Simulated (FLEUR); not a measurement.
# FeAgO2: parallel and opposed starts

A self-consistent run ends on one state, which hangs on the start. Several orders of FeAgO2 are started in FLEUR and their energies compared.

Program: FLEUR MaX-R8.1. Level of theory: PBE with U = 4.5 eV on Fe d; all-electron FLAPW, Dirac cores, scalar-relativistic bands. Results are calculated unless marked as measured.

Report form: the programs' logs are mostly left out.

The database entry behind the starting cell has ideal inner coordinates that were not refined, so it need not match the best structure at ambient conditions.

### Step 1. Set-up

Symmetry: P6_3/mmc, No. 194, hexagonal system. Conventional cell: a = 3.039 Å, b = 3.039 Å, c = 12.395 Å, α = 90.00°, β = 90.00°, γ = 120.00°. Fe has 6 O at 2.04 Å nearest. Ag has 2 O at 2.07 Å nearest. Nearest to O lie 3 Fe at 2.04 Å and 1 Ag at 2.07 Å. Farther neighbours and most contacts between anions are not listed.

As a file:

```xyz
8
Lattice="3.0390 0.0000 0.0000 -1.5195 2.6319 0.0000 0.0000 0.0000 12.3950" Properties=species:S:1:pos:R:3 pbc="T T T"
Fe    0.0000    0.0000    0.0000
Fe    0.0000    0.0000    6.1975
Ag    0.0000    1.7546    3.0987
Ag    1.5195    0.8773    9.2963
O     0.0000    1.7546    1.0325
O     1.5195    0.8773    7.2300
O     0.0000    1.7546    5.1650
O     1.5195    0.8773   11.3625
```

### Step 2. Run 1 (ferro ++)

The parallel start comes first: it shows whether parallel moments hold. A Hubbard U acts on the open shell, since semilocal functionals spread its electrons too much.

inpgen writes inp.xml from crystal.txt; cutoffs, mixing, functional, smearing and local orbitals are then set in the file. The k list default-1 (kpts.xml, not shown) is a Γ-centred 8×8×2 mesh; where the ranks do not divide the number of points, some are split in two of half the weight.

inp.xml

```
<?xml version="1.0" encoding="UTF-8" standalone="no"?>
<fleurInput fleurInputVersion="0.39">
   <comment>
      FeAgO2
   </comment>
   <calculationSetup>
      <cutoffs Kmax="4.4" Gmax="13.2" GmaxXC="13.2" numbands="0"/>
      <scfLoop itmax="120" minDistance="0.0001" maxIterBroyd="15" imix="Anderson" alpha="0.05" precondParam="0.0" spinf="2.0" sdNocoIR="T"/>
      <coreElectrons ctail="T" frcor="F" kcrel="0" coretail_lmax="0"/>
      <xcFunctional name="pbe" relativisticCorrections="F"/>
      <magnetism jspins="2"/>
      <soc l_soc="F" theta="0.0" phi="0.0" spav="F"/>
      <expertModes spex="0" secvar="F"/>
      <geometryOptimization l_f="F" forcealpha="1.0" forcemix="BFGS" epsdisp="0.00001" epsforce="0.00001"/>
      <ldaU l_linMix="F" mixParam="0.05" spinf="1.0"/>
   </calculationSetup>
   <cell>
      <bzIntegration valenceElectrons="90.0" mode="hist" fermiSmearingEnergy="0.00183747">
         <kPointListSelection listName="default-1"/>
         <xi:include xmlns:xi="http://www.w3.org/2001/XInclude" href="kpts.xml"> </xi:include>
      </bzIntegration>
      <xi:include xmlns:xi="http://www.w3.org/2001/XInclude" href="sym.xml"> </xi:include>
      <bulkLattice scale="1.0">
         <bravaisMatrix>
            <row-1>    5.7428776926594001     0.0000000000000000     0.0000000000000000</row-1>
            <row-2>   -2.8714388463297000     4.9734779726682845     0.0000000000000000</row-2>
            <row-3>    0.0000000000000000     0.0000000000000000    23.4231553144169986</row-3>
         </bravaisMatrix>
      </bulkLattice>
   </cell>
   <atomSpecies>
      <species name="Iron (Fe) 4.001" element="Fe" atomicNumber="26">
         <mtSphere radius="2.4" gridPoints="793" logIncrement="0.015"/>
         <atomicCutoffs lmax="10" lnonsphr="8"/>
         <electronConfig flipSpins="F">
            <coreConfig>(1s1/2) (2s1/2) (2p1/2) (2p3/2)</coreConfig>
            <valenceConfig>(3s1/2) (3p1/2) (3p3/2) (4s1/2) (3d3/2) (3d5/2)</valenceConfig>
            <stateOccupation state="(3d3/2)" spinUp="2.0" spinDown="0.4"/>
            <stateOccupation state="(3d5/2)" spinUp="3.0" spinDown="0.6"/>
         </electronConfig>
         <energyParameters s="4" p="4" d="3" f="4"/>
         <ldaU l="2" U="4.5" J="0.0" l_amf="F"/>
         <lo type="SCLO" l="0" n="3" eDeriv="0"/>
         <lo type="SCLO" l="1" n="3" eDeriv="0"/>
      </species>
      <species name="Silver (Ag)" element="Ag" atomicNumber="47">
         <mtSphere radius="2.45" gridPoints="811" logIncrement="0.016"/>
         <atomicCutoffs lmax="10" lnonsphr="8"/>
         <electronConfig flipSpins="F">
            <coreConfig>(1s1/2) (2s1/2) (2p1/2) (2p3/2) (3s1/2) (3p1/2) (3p3/2) (4s1/2) (3d3/2) (3d5/2)</coreConfig>
            <valenceConfig>(4p1/2) (4p3/2) (5s1/2) (4d3/2) (4d5/2)</valenceConfig>
            <stateOccupation state="(5s1/2)" spinUp="0.500000" spinDown="0.500000"/>
         </electronConfig>
         <energyParameters s="5" p="5" d="4" f="4"/>
         <lo type="SCLO" l="1" n="4" eDeriv="0"/>
      </species>
      <species name="Oxygen (O)" element="O" atomicNumber="8">
         <mtSphere radius="1.35" gridPoints="447" logIncrement="0.023"/>
         <atomicCutoffs lmax="6" lnonsphr="4"/>
         <electronConfig flipSpins="F">
            <coreConfig>(1s1/2)</coreConfig>
            <valenceConfig>(2s1/2) (2p1/2) (2p3/2)</valenceConfig>
            <stateOccupation state="(2p1/2)" spinUp="0.666667" spinDown="0.666667"/>
            <stateOccupation state="(2p3/2)" spinUp="1.333333" spinDown="1.333333"/>
         </electronConfig>
         <energyParameters s="2" p="2" d="3" f="4"/>
      </species>
   </atomSpecies>
   <atomGroups>
      <atomGroup species="Iron (Fe) 4.001">
         <relPos label="                   1">.0000000000 .0000000000 .0000000000</relPos>
         <relPos label="                   2">.0000000000 .0000000000 1.000/2.000</relPos>
         <force calculate="T" relaxXYZ="TTT"/>
      </atomGroup>
      <atomGroup species="Silver (Ag)">
         <relPos label="                   3">1.000/3.000 -1.000/3.000 1.000/4.000</relPos>
         <relPos label="                   4">-1.000/3.000 1.000/3.000 -1.000/4.000</relPos>
         <force calculate="T" relaxXYZ="TTT"/>
      </atomGroup>
      <atomGroup species="Oxygen (O)">
         <relPos label="                   5">1.000/3.000 -1.000/3.000 .0833000000</relPos>
         <relPos label="                   6">-1.000/3.000 1.000/3.000 -.4167000000</relPos>
         <relPos label="                   7">1.000/3.000 -1.000/3.000 .4167000000</relPos>
         <relPos label="                   8">-1.000/3.000 1.000/3.000 -.0833000000</relPos>
         <force calculate="T" relaxXYZ="TTT"/>
      </atomGroup>
   </atomGroups>
   <output dos="F" band="F" slice="F">
      <bandDOS minEnergy="-.5*Htr" maxEnergy="0.5*Htr" sigma="0.015" storeEVData="T"/>
      <plotting iplot="0" polar="F">
         <plot TwoD="T" vec1="  1.0  0.0  0.0" vec2="  0.0  1.0  0.0" vec3="  0.0  0.0  1.0" zero="  0.0  0.0  0.0" file="plot"/>
      </plotting>
      <moessbauerParams electricFieldGradient="F" isomerShift="F" coreHyperfine="F" valenceHyperfine="F"/>
   </output>
</fleurInput>
```

crystal.txt

```
FeAgO2
&input film=F cartesian=F /
3.03900000000  0.00000000000  0.00000000000
-1.51950000000  2.63185120210  0.00000000000
0.00000000000  0.00000000000  12.39500000000
1.8897261246
1.0 1.0 1.0

8
26 0.00000000000  0.00000000000  0.00000000000 : 4.001
26 0.00000000000  0.00000000000  0.50000000000 : 4.001
47 0.33333333333  0.66666666667  0.25000000000
47 0.66666666667  0.33333333333  0.75000000000
8 0.33333333333  0.66666666667  0.08330000000
8 0.66666666667  0.33333333333  0.58330000000
8 0.33333333333  0.66666666667  0.41670000000
8 0.66666666667  0.33333333333  0.91670000000

&kpt div1=8 div2=8 div3=2 gamma=T /
```

The run is started by

```bash
$ OMP_NUM_THREADS=1 inpgen -f crystal.txt > inpgen.log  # inp.xml is then edited as shown
$ OMP_NUM_THREADS=1 mpirun -n 4 fleur_MPI > fleur.log
```

Wall time 2.1 min (4 MPI ranks of Intel Xeon Platinum 8488C (Sapphire Rapids), shared host); peak memory 0.48 GiB; 8.3 min of CPU time.

Spin moment in the muffin-tin sphere by atom:

```csv
atom,spin moment in the muffin-tin sphere (μB)
Fe1,4.27
Fe2,4.27
Ag3,0.06
Ag4,0.06
O5,0.24
O6,0.24
O7,0.24
O8,0.24
```

Numbers from this step:

```yaml
free_energy: -366837.2342 eV
program_s_band_gap_on_this_mesh_in_a_metal_only_a_level_spacing: 1.122 eV
magnetization: 10 μB
final_state: ferromagnetic
```

After 26 cycles the largest moment stands at 4.27 μB.

### Step 3. Order 2, typed as antiferro +-

Reversing part of the moments tests the sign of the couplings between them.

Edit inp.xml of step 2 so:

```diff
@@ -45,2 +45,16 @@
       </species>
+      <species name="Iron (Fe) -4.001" element="Fe" atomicNumber="26">
+         <mtSphere radius="2.4" gridPoints="793" logIncrement="0.015"/>
+         <atomicCutoffs lmax="10" lnonsphr="8"/>
+         <electronConfig flipSpins="F">
+            <coreConfig>(1s1/2) (2s1/2) (2p1/2) (2p3/2)</coreConfig>
+            <valenceConfig>(3s1/2) (3p1/2) (3p3/2) (4s1/2) (3d3/2) (3d5/2)</valenceConfig>
+            <stateOccupation state="(3d3/2)" spinUp="0.4" spinDown="2.0"/>
+            <stateOccupation state="(3d5/2)" spinUp="0.6" spinDown="3.0"/>
+         </electronConfig>
+         <energyParameters s="4" p="4" d="3" f="4"/>
+         <ldaU l="2" U="4.5" J="0.0" l_amf="F"/>
+         <lo type="SCLO" l="0" n="3" eDeriv="0"/>
+         <lo type="SCLO" l="1" n="3" eDeriv="0"/>
+      </species>
       <species name="Silver (Ag)" element="Ag" atomicNumber="47">
@@ -71,2 +85,5 @@
          <relPos label="                   1">.0000000000 .0000000000 .0000000000</relPos>
+         <force calculate="T" relaxXYZ="TTT"/>
+      </atomGroup>
+      <atomGroup species="Iron (Fe) -4.001">
          <relPos label="                   2">.0000000000 .0000000000 1.000/2.000</relPos>
@@ -81,5 +98,8 @@
          <relPos label="                   5">1.000/3.000 -1.000/3.000 .0833000000</relPos>
+         <relPos label="                   8">-1.000/3.000 1.000/3.000 -.0833000000</relPos>
+         <force calculate="T" relaxXYZ="TTT"/>
+      </atomGroup>
+      <atomGroup species="Oxygen (O)">
          <relPos label="                   6">-1.000/3.000 1.000/3.000 -.4167000000</relPos>
          <relPos label="                   7">1.000/3.000 -1.000/3.000 .4167000000</relPos>
-         <relPos label="                   8">-1.000/3.000 1.000/3.000 -.0833000000</relPos>
          <force calculate="T" relaxXYZ="TTT"/>
```

Edit crystal.txt of step 2 so:

```diff
@@ -10,3 +10,3 @@
 26 0.00000000000  0.00000000000  0.00000000000 : 4.001
-26 0.00000000000  0.00000000000  0.50000000000 : 4.001
+26 0.00000000000  0.00000000000  0.50000000000 : -4.001
 47 0.33333333333  0.66666666667  0.25000000000
```

The job ended after 2.4 min (4 MPI ranks; peak memory 0.58 GiB).

Spin moment in the muffin-tin sphere by atom:

| atom | spin moment in the muffin-tin sphere (μB) |
| --- | --- |
| Fe1 | 4.27 |
| Fe2 | -4.27 |
| Ag3 | 0.00 |
| Ag4 | 0.00 |
| O5 | 0.23 |
| O6 | -0.23 |
| O7 | -0.23 |
| O8 | 0.23 |

This step gave:

| Item | Value |
| --- | --- |
| free energy | -366837.2497 eV |
| program's band gap on this mesh (in a metal only a level spacing) | 1.381 eV |
| magnetization | 0 μB |
| final state | antiferromagnetic |

It lies 7.71 meV a seeded atom under the first start, and its largest moment is 4.27 μB against 4.27 μB.

### Step 4. Start 3: no spin polarisation

A spinless run shows what the cell costs with no moments; under a U that can hold a penalty on part-filled orbitals beside the lost exchange.

Edit inp.xml of step 3 so:

```diff
@@ -10,3 +10,3 @@
       <xcFunctional name="pbe" relativisticCorrections="F"/>
-      <magnetism jspins="2"/>
+      <magnetism jspins="1"/>
       <soc l_soc="F" theta="0.0" phi="0.0" spav="F"/>
@@ -31,3 +31,3 @@
    <atomSpecies>
-      <species name="Iron (Fe) 4.001" element="Fe" atomicNumber="26">
+      <species name="Iron (Fe)" element="Fe" atomicNumber="26">
          <mtSphere radius="2.4" gridPoints="793" logIncrement="0.015"/>
@@ -37,18 +37,4 @@
             <valenceConfig>(3s1/2) (3p1/2) (3p3/2) (4s1/2) (3d3/2) (3d5/2)</valenceConfig>
-            <stateOccupation state="(3d3/2)" spinUp="2.0" spinDown="0.4"/>
-            <stateOccupation state="(3d5/2)" spinUp="3.0" spinDown="0.6"/>
-         </electronConfig>
-         <energyParameters s="4" p="4" d="3" f="4"/>
-         <ldaU l="2" U="4.5" J="0.0" l_amf="F"/>
-         <lo type="SCLO" l="0" n="3" eDeriv="0"/>
-         <lo type="SCLO" l="1" n="3" eDeriv="0"/>
-      </species>
-      <species name="Iron (Fe) -4.001" element="Fe" atomicNumber="26">
-         <mtSphere radius="2.4" gridPoints="793" logIncrement="0.015"/>
-         <atomicCutoffs lmax="10" lnonsphr="8"/>
-         <electronConfig flipSpins="F">
-            <coreConfig>(1s1/2) (2s1/2) (2p1/2) (2p3/2)</coreConfig>
-            <valenceConfig>(3s1/2) (3p1/2) (3p3/2) (4s1/2) (3d3/2) (3d5/2)</valenceConfig>
-            <stateOccupation state="(3d3/2)" spinUp="0.4" spinDown="2.0"/>
-            <stateOccupation state="(3d5/2)" spinUp="0.6" spinDown="3.0"/>
+            <stateOccupation state="(3d3/2)" spinUp="1.200000" spinDown="1.200000"/>
+            <stateOccupation state="(3d5/2)" spinUp="1.800000" spinDown="1.800000"/>
          </electronConfig>
@@ -83,7 +69,4 @@
    <atomGroups>
-      <atomGroup species="Iron (Fe) 4.001">
+      <atomGroup species="Iron (Fe)">
          <relPos label="                   1">.0000000000 .0000000000 .0000000000</relPos>
-         <force calculate="T" relaxXYZ="TTT"/>
-      </atomGroup>
-      <atomGroup species="Iron (Fe) -4.001">
          <relPos label="                   2">.0000000000 .0000000000 1.000/2.000</relPos>
@@ -98,8 +81,5 @@
          <relPos label="                   5">1.000/3.000 -1.000/3.000 .0833000000</relPos>
-         <relPos label="                   8">-1.000/3.000 1.000/3.000 -.0833000000</relPos>
-         <force calculate="T" relaxXYZ="TTT"/>
-      </atomGroup>
-      <atomGroup species="Oxygen (O)">
          <relPos label="                   6">-1.000/3.000 1.000/3.000 -.4167000000</relPos>
          <relPos label="                   7">1.000/3.000 -1.000/3.000 .4167000000</relPos>
+         <relPos label="                   8">-1.000/3.000 1.000/3.000 -.0833000000</relPos>
          <force calculate="T" relaxXYZ="TTT"/>
```

Edit crystal.txt of step 3 so:

```diff
@@ -9,4 +9,4 @@
 8
-26 0.00000000000  0.00000000000  0.00000000000 : 4.001
-26 0.00000000000  0.00000000000  0.50000000000 : -4.001
+26 0.00000000000  0.00000000000  0.00000000000
+26 0.00000000000  0.00000000000  0.50000000000
 47 0.33333333333  0.66666666667  0.25000000000
```

Elapsed: 86 s, on 4 MPI ranks; peak memory 0.41 GiB; 5.7 min of CPU time.

Read from the output:

| Item | Value |
| --- | --- |
| free energy | -366832.0110 eV |
| program's band gap on this mesh (in a metal only a level spacing) | 0.02542 eV |
| final state | non-magnetic (no spin polarisation) |

It lies 2612 meV a seeded atom over the first start.

### Step 5. Ranking

Free energies are divided by the number of seeded atoms.

Orders:

```
               start        final state  typed order kept  energy over the lowest (meV a seeded atom)  largest sphere moment (μB)  net moment (μB a primitive cell)  mesh matched  CPU time (s)
            ferro ++      ferromagnetic               yes                                       7.705                       4.273                                10           yes         496.9
        antiferro +-  antiferromagnetic               yes                                           0                       4.269                                 0           yes         582.4
no spin polarisation       non-magnetic                 -                                        2619                           0                                 0           yes         344.9
```

### Step 6. Summary of results

```json
{
 "lowest state found": "antiferromagnetic (typed antiferro +-)",
 "largest site spin moment": "4.27 μB",
 "next finished state": "ferromagnetic, 7.71 meV a seeded atom higher",
 "spinless run over the lowest (under a U no clean measure of the moments)": "2619 meV a seeded atom"
}
```

The lowest state found is antiferromagnetic, reached from the start antiferro +-, with moments up to 4.27 μB. The next finished state costs 7.7 meV a seeded atom. Under a U a spinless run can be left with part-filled orbitals, which the U penalises, or fall into a low-spin state, so its energy is no clean measure of what the moments gain. Only 3 starts were tried; other patterns of signs, canted and longer-period orders were not.

[Logs and program files are shortened in this print: banners, set-up blocks, solver, clock and traceback lines can be left out without a mark of their own.]

[Logs are printed without paths, hosts, clocks, repeated set-up lines and the standing remarks that a program may print on its own settings, such as how far it seeks lower states.]

[Hosts, paths, dates, database ids (printed as entryN), source tags and the programs' standing remarks are cut or masked in the printed files.]

[Where a cell is said to come from a database of computed structures, the database is the Materials Project.]
